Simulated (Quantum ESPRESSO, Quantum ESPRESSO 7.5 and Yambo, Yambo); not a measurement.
**Quasiparticle gap of MoS2 (2H monolayer) in Yambo**

How does a plane-wave GW calculation on MoS2 (2H monolayer) run from the first input to the gap?

Main program and level: Quantum ESPRESSO 7.5 and Yambo 5.3.0; PBE and many-body steps on it, plane waves.

**Experimental background.**

- Gap 2.16 ± 0.02 eV: quasiparticle gap from STS, corrected for modulation broadening; scanning tunnelling spectroscopy; 5 K; monolayer (CVD-grown monolayer on epitaxial graphene) on epitaxial graphene on SiC (“Quantum-Confined Electronic States arising from Moir'e Pattern of MoS2-WSe2 Hetero-bilayers”, 2017, arxiv:1712.00116).

- Gap 2.35 eV: quasiparticle gap from STS; scanning tunneling spectroscopy; monolayer (exfoliated monolayer on few-layer hBN, back gate 50 V) on hBN (“Impact of intrinsic and extrinsic imperfections on the electronic and optical properties of MoS2”, 2019, arxiv:1905.01242).

- Gap 1.84 eV: optical direct gap, main PL peak; micro-photoluminescence, 488 nm excitation; 300 K; monolayer (CVD-grown monolayer flake, before ferroelectric poling) (“Reconfigurable Local Photoluminescence of Atomically-Thin Semiconductors via Ferroelectric-Assisted Effects”, 2019, pmc:6915559).

- Gap 1.83 eV: direct optical gap from band-edge PL peak (excitonic); photoluminescence, 532 nm excitation; monolayer on SiO2/Si (“Analyzing Growth Kinematics and Fractal Dimensions of Molybdenum Disulfide Films”, 2020, arxiv:2012.05979).

- Gap 2 eV: quasiparticle gap from STS, about 4 nm away from grain boundary; scanning tunnelling spectroscopy; 300 K; monolayer on HOPG (“Evolution of Metastable Defects and Its Effect on the Electronic Properties of MoS2 Films”, 2018, pmc:5928116).

This is a selection; 32 further reports are not listed.

This is a report of a sequence of runs, with most program output left out.

### Step 1. Set-up

The cell holds 3 atoms: 1 Mo and 2 S. Its edges and angles: a = 3.185 Å, b = 3.185 Å, c = 16.000 Å, α = 90.0°, β = 90.0°, γ = 120.0°. Vacuum lies along c.

Structure file:

```cif
data_structure
_symmetry_space_group_name_H-M 'P 1'
_symmetry_Int_Tables_number 1
_cell_length_a 3.1852
_cell_length_b 3.1852
_cell_length_c 16.0000
_cell_angle_alpha 90.000
_cell_angle_beta 90.000
_cell_angle_gamma 120.000
_cell_volume 140.58
loop_
_atom_site_label
_atom_site_type_symbol
_atom_site_fract_x
_atom_site_fract_y
_atom_site_fract_z
_atom_site_occupancy
Mo1 Mo 0.33333 0.66667 0.50000 1
S2 S 0.66667 0.33333 0.59769 1
S3 S 0.66667 0.33333 0.40231 1
```

The structure was relaxed with PBE. The runs that relaxed it are not among those shown.

### Step 2. Ground state

This step: Quantum ESPRESSO 7.5; DFT, PBE, plane waves, norm-conserving pseudopotentials.

The ground-state density comes first.

pw.in reads:

```
&control
  calculation = 'scf'
  prefix = 'x'
  outdir = 'o'
  pseudo_dir = 'pseudo'
/
&system
  ibrav = 0
  nat = 3
  ntyp = 2
  ecutwfc = 72.0
  nbnd = 18
  force_symmorphic = .true.
/
&electrons
  conv_thr = 1e-10
  electron_maxstep = 80
  mixing_beta = 0.5
/
ATOMIC_SPECIES
  Mo 95.95 Mo.upf
  S 32.06 S.upf
CELL_PARAMETERS angstrom
  3.1851871491 0.0000000002 0.0000000000
  -1.5925935747 2.7584529868 0.0000000000
  0.0000000000 0.0000000000 16.0000000000
ATOMIC_POSITIONS crystal
  Mo 0.3333333333 0.6666666667 0.5000000000
  S 0.6666666667 0.3333333333 0.5976878827
  S 0.6666666667 0.3333333333 0.4023121173
K_POINTS automatic
  12 12 1 0 0 0
```

Command:

```console
OMP_NUM_THREADS=1 mpirun -n 8 pw.x -nk 8 -in pw.in > pw.out
```

Elapsed: 13 s, on 8 MPI ranks of AMD EPYC 7R43, shared host; peak memory 0.99 GiB; 98 s of CPU time.

This step gave:

- total energy: -2515.6882 eV
- gap: 1.657 eV
- k of the valence top: 0, 0, 0
- k of the conduction bottom: 0.3333, 0.3333, 0
- least direct gap: 1.676 eV

The gap is indirect, with the least direct gap 0.018 eV higher.

### Step 3. Bands along the symmetry lines

The cheap functional maps the bands first; the places of the edges decide which points the dearer methods must see.

pw.in reads:

```
&control
  calculation = 'bands'
  prefix = 'x'
  outdir = 'o'
  pseudo_dir = 'pseudo'
/
&system
  ibrav = 0
  nat = 3
  ntyp = 2
  ecutwfc = 72.0
  nbnd = 19
  force_symmorphic = .true.
/
&electrons
  conv_thr = 1e-9
  electron_maxstep = 80
  diago_full_acc = .true.
  diago_thr_init = 5e-6
/
ATOMIC_SPECIES
  Mo 95.95 Mo.upf
  S 32.06 S.upf
CELL_PARAMETERS angstrom
  3.1851871491 0.0000000002 0.0000000000
  -1.5925935747 2.7584529868 0.0000000000
  0.0000000000 0.0000000000 16.0000000000
ATOMIC_POSITIONS crystal
  Mo 0.3333333333 0.6666666667 0.5000000000
  S 0.6666666667 0.3333333333 0.5976878827
  S 0.6666666667 0.3333333333 0.4023121173
K_POINTS crystal
  25
  0.00000000 0.00000000 0.00000000 1
  0.06250000 0.00000000 0.00000000 1
  0.12500000 0.00000000 0.00000000 1
  0.18750000 0.00000000 0.00000000 1
  0.25000000 0.00000000 0.00000000 1
  0.31250000 0.00000000 0.00000000 1
  0.37500000 0.00000000 0.00000000 1
  0.43750000 0.00000000 0.00000000 1
  0.50000000 0.00000000 0.00000000 1
  0.47916667 0.04166667 0.00000000 1
  0.45833333 0.08333333 0.00000000 1
  0.43750000 0.12500000 0.00000000 1
  0.41666666 0.16666666 0.00000000 1
  0.39583333 0.20833333 0.00000000 1
  0.37500000 0.25000000 0.00000000 1
  0.35416666 0.29166666 0.00000000 1
  0.33333333 0.33333333 0.00000000 1
  0.29166666 0.29166666 0.00000000 1
  0.25000000 0.25000000 0.00000000 1
  0.20833333 0.20833333 0.00000000 1
  0.16666666 0.16666666 0.00000000 1
  0.12500000 0.12500000 0.00000000 1
  0.08333333 0.08333333 0.00000000 1
  0.04166667 0.04166667 0.00000000 1
  0.00000000 0.00000000 0.00000000 1
```

Elapsed: 6.8 s, on 8 MPI ranks; peak memory 0.77 GiB; 50 s of CPU time.

This step gave:

```
gap                        : 1.657 eV
k of the valence top       : 0, 0, 0
k of the conduction bottom : 0.3333, 0.3333, 0
least direct gap           : 1.676 eV
```

The gap is 1.657 eV, as in the run before at this level.

Electronic bands along the path, in eV, zero at the top of the highest filled band:

```
  point  band 10  band 11  band 12  band 13  band 14  band 15  band 16  band 17
      Γ    -1.76    -1.50    -1.50     0.00     2.75     2.75     3.00     3.00
halfway    -2.48    -1.79    -1.32    -0.72     2.17     2.35     2.89     3.76
      M    -3.16    -1.86    -0.98    -0.63     2.23     2.74     3.86     4.29
halfway    -3.12    -2.35    -1.88    -0.32     2.12     3.02     3.49     4.37
      K    -3.55    -2.86    -2.15    -0.02     1.66     3.06     3.53     4.84
halfway    -3.17    -1.97    -1.04    -0.78     1.93     2.47     2.66     4.15
      Γ    -1.76    -1.50    -1.50     0.00     2.75     2.75     3.00     3.00
```

### Step 4. Empty states on the mesh, 6×6×1 mesh, 79 bands

The sums over transitions need many empty states on a uniform mesh; this step solves for them.

pw.in reads:

```
&control
  calculation = 'nscf'
  prefix = 'x'
  outdir = 'o'
  pseudo_dir = 'pseudo'
/
&system
  ibrav = 0
  nat = 3
  ntyp = 2
  ecutwfc = 72.0
  nbnd = 79
  force_symmorphic = .true.
/
&electrons
  conv_thr = 1e-9
  electron_maxstep = 80
  diago_full_acc = .true.
  diago_thr_init = 5e-6
/
ATOMIC_SPECIES
  Mo 95.95 Mo.upf
  S 32.06 S.upf
CELL_PARAMETERS angstrom
  3.1851871491 0.0000000002 0.0000000000
  -1.5925935747 2.7584529868 0.0000000000
  0.0000000000 0.0000000000 16.0000000000
ATOMIC_POSITIONS crystal
  Mo 0.3333333333 0.6666666667 0.5000000000
  S 0.6666666667 0.3333333333 0.5976878827
  S 0.6666666667 0.3333333333 0.4023121173
K_POINTS automatic
  6 6 1 0 0 0
```

Command:

```console
OMP_NUM_THREADS=1 mpirun -n 8 pw.x -nk 4 -in pw.in > pw.out
```

It took 11 s on 8 MPI ranks; peak memory 0.76 GiB.

Numbers from this step:

| Item | Value |
| --- | --- |
| gap | 1.657 eV |
| k of the valence top | 0, 0, 0 |
| k of the conduction bottom | 0.3333, 0.3333, 0 |
| least direct gap | 1.676 eV |
| k points computed | 7 |
| lowest point of the top converged band, above the valence top | 32.21 eV |

On this mesh the gap is 1.657 eV.

### Step 5. Conversion and set-up

This step: Yambo 5.3.0; conversion and set-up on PBE, plane waves, norm-conserving pseudopotentials.

The states are converted to the many-body program's format and the q mesh is built.

Command:

```console
(cd o/x.save; p2y > p2y.log; mv SAVE ../..); yambo > setup.log
```

### Step 6. Screening and self-energy, 6×6×1 mesh, 79 bands, screening to 108.8 eV

Now the one-shot GW correction: screening in the RPA, then the self-energy of the levels asked for.

This step: G0W0 on PBE, plane waves, norm-conserving pseudopotentials.

gw1.in reads:

```
HF_and_locXC
gw0
dyson
ppa
em1d
rim_cut
rim_w
RandQpts= 3000000
RandGvec= 100 RL
CUTGeo= "slab z"
RandGvecW= 9 RL
EXXRLvcs= 72 Ry
VXCRLvcs= 288 Ry
Chimod= "HARTREE"
% BndsRnXp
 1 | 79 |
%
NGsBlkXp= 8 Ry
% LongDrXp
 1 | 1 | 0 |
%
% GbndRnge
 1 | 79 |
%
DysSolver= "n"
ExtendOut
PPAPntXp= 27.21138 eV
% QPkrange
 1 | 1 | 12 | 15 |
 7 | 7 | 12 | 15 |
%
```

Command:

```console
OMP_NUM_THREADS=2 mpirun -n 4 yambo -F gw1.in -J gw1 -C gw1 > gw1.log
```

This step gave:

```
G0W0 gap on the points computed              : 2.603 eV
starting gap on the mesh                     : 1.657 eV
k of the valence top                         : 0.3333, 0.3333, 0
k of the conduction bottom                   : 0.3333, 0.3333, 0
least direct G0W0 gap on the computed points : 2.603 eV
Z at the valence top                         : 0.7385
Z at the conduction bottom                   : 0.7343
```

The gap on the mesh goes from 1.66 eV to 2.60 eV, a correction of +0.95 eV.

Limits: finite bands, cutoff and mesh; no spin-orbit coupling. v1 is the top filled band, c1 the lowest empty one. Levels before and after the correction, in eV, zero at the valence-band top of each column:

```
           conduction bottom  valence top
Kohn-Sham               1.66         0.00
     G0W0               2.60         0.00
```

```
                        level  energy (eV)
Kohn-Sham  (0.333 0.333 0) v2       -2.145
Kohn-Sham  (0.333 0.333 0) v1       -0.018
Kohn-Sham  (0.333 0.333 0) c1        1.657
Kohn-Sham  (0.333 0.333 0) c2        3.058
     G0W0  (0.333 0.333 0) v2       -2.668
     G0W0  (0.333 0.333 0) v1        0.000
     G0W0  (0.333 0.333 0) c1        2.603
     G0W0  (0.333 0.333 0) c2        3.922
```

### Step 7. Where the time went

Times are wall times on the hardware named with each run, good to a factor of about two.

```
                          step   time  memory (GiB)
                  ground state   13 s          0.99
bands along the symmetry lines  6.8 s          0.77
      empty states on the mesh   11 s          0.76
```

### Step 8. Summary of results

```json
{
 "PBE gap": "1.66 eV, indirect (only 18 meV under the direct gap)",
 "G0W0 gap on the mesh": "2.60 eV",
 "GW settings": "6×6×1 mesh, 79 bands, screening to 108.8 eV, Godby-Needs plasmon pole",
 "known limits": "not at the basis limit; no spin-orbit coupling"
}
```

What this shows: G0W0 moves the gap on the mesh from 1.66 eV to 2.60 eV (+0.95 eV), with Z of 0.74 and 0.73 at the edges. Only 2 of the mesh's irreducible points were corrected, so a valley elsewhere could overtake. The dearest step here is «screening and self-energy». Against experiment, by G0W0@PBE: the gap of 2.60 eV lies +0.44 eV from the measured 2.16 ± 0.02 eV (electronic, 5 K, on epitaxial graphene on SiC, 2017); the gap of 2.60 eV lies +0.25 eV from the measured 2.35 eV (electronic, on hBN, 2019); the direct gap of 2.60 eV lies +0.76 eV from the measured 1.84 eV (exciton, 300 K, 2019); the direct gap of 2.60 eV lies +0.77 eV from the measured 1.83 eV (exciton, on SiO2/Si, 2020); the gap of 2.60 eV lies +0.60 eV from the measured 2 eV (electronic, 300 K, on HOPG, 2018). An exciton line or allowed optical edge lies below the quasiparticle gap by the binding energy; a forbidden edge can push the onset above it. The computed sheet is free-standing; a substrate or cover screens it further and lowers both gap and binding, while the exciton line moves little. The calculation has static nuclei and no excitons; a measured gap holds zero-point and thermal motion, which mostly lowers it. Bands and cutoff are finite, so the gap is not at the basis limit. The miss can reach some tenths of an eV and take either sign; the mesh is an error of its own. In the G0W0 run levels were corrected at 2 k points alone, so a gap called «on the mesh» is the least over those, and an edge elsewhere would be missed. The many-body steps are scalar-relativistic: spin-orbit coupling is not in them.

[Paths, hosts, dates, memory and timing lines, banners, echoed tables and standing remarks are left out of the program output.]

[Logs are printed without paths, hosts, clocks, repeated set-up lines and the standing remarks that a program may print on its own settings, such as how far it seeks lower states.]

[Runs of the session that timed out or met a known fault of the program may be left out.]

[Hosts, paths, dates, database ids (printed as entryN), source tags and the programs' standing remarks are cut or masked in the printed files.]
